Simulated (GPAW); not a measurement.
Two runs on GaS (P6_3/mmc).

The structure is hexagonal, space group P6_3/mmc (No. 194). Conventional cell: a = 3.585 Å, b = 3.585 Å, c = 15.500 Å, α = 90.00°, β = 90.00°, γ = 120.00°. Ga has 3 S at 2.34 Å and 1 Ga at 2.48 Å nearest. Nearest to S lie 3 Ga at 2.34 Å. Farther neighbours and most contacts between anions are not listed.

```xyz
8
Lattice="3.5850 0.0000 0.0000 -1.7925 3.1047 0.0000 0.0000 0.0000 15.5000" Properties=species:S:1:pos:R:3 pbc="T T T"
Ga    0.0000    2.0698    2.6350
Ga    1.7925    1.0349   10.3850
Ga    0.0000    2.0698    5.1150
Ga    1.7925    1.0349   12.8650
S     0.0000    2.0698    9.3000
S     1.7925    1.0349    1.5500
S     0.0000    2.0698   13.9500
S     1.7925    1.0349    6.2000
```

The cell and positions come from the Crystallography Open Database and are kept as given unless a step says otherwise.

The first (GPAW, G0W0 on LDA, PAW, 6×6×1 mesh, 514 bands, screening to 120 eV, Godby-Needs plasmon pole) moved the gap on the mesh from 1.42 eV to 2.36 eV.

Q: What gap does the second give (GPAW, one-shot Hartree-Fock on LDA, PAW, 6×6×1 mesh, static)?

7.30 eV, that is +4.94 eV from the first. Without screening, exchange opens the gap far too much.

The 6×6×1 mesh is coarse for this cell, which bears on the long-range parts of exchange and screening.

Measured cost of this study's runs, whether or not they are used above (GPAW, GaS, 8 atoms, cutoff 450 eV), all on 4 MPI ranks of Arm Neoverse V1, shared host:

| run | level | k-mesh | bands | screening cutoff | frequencies | wall time |
| --- | --- | --- | --- | --- | --- | --- |
| SCF | LDA | 6×6×2 | – | – | – | 14 s |
| states at fixed density | LDA | 6×6×1 | 1118 | – | – | 2 min |
| G0W0 | LDA | 6×6×1 | 514 | 120 eV | plasmon pole | 8.4 min |
| hybrid levels | Hartree-Fock on LDA | 6×6×1 | – | – | – | 4.8 s |

Each time is that of one step. Some steps read the files of earlier runs, which need not all be listed here.

[Paths, hosts, dates, memory and timing lines, banners, echoed tables and standing remarks are left out of the program output.]

[Logs are printed without paths, hosts, clocks, repeated set-up lines and the standing remarks that a program may print on its own settings, such as how far it seeks lower states.]

[Runs of the session that timed out or met a known fault of the program may be left out.]

[Hosts, paths, dates, database ids (printed as entryN), source tags and the programs' standing remarks are cut or masked in the printed files.]
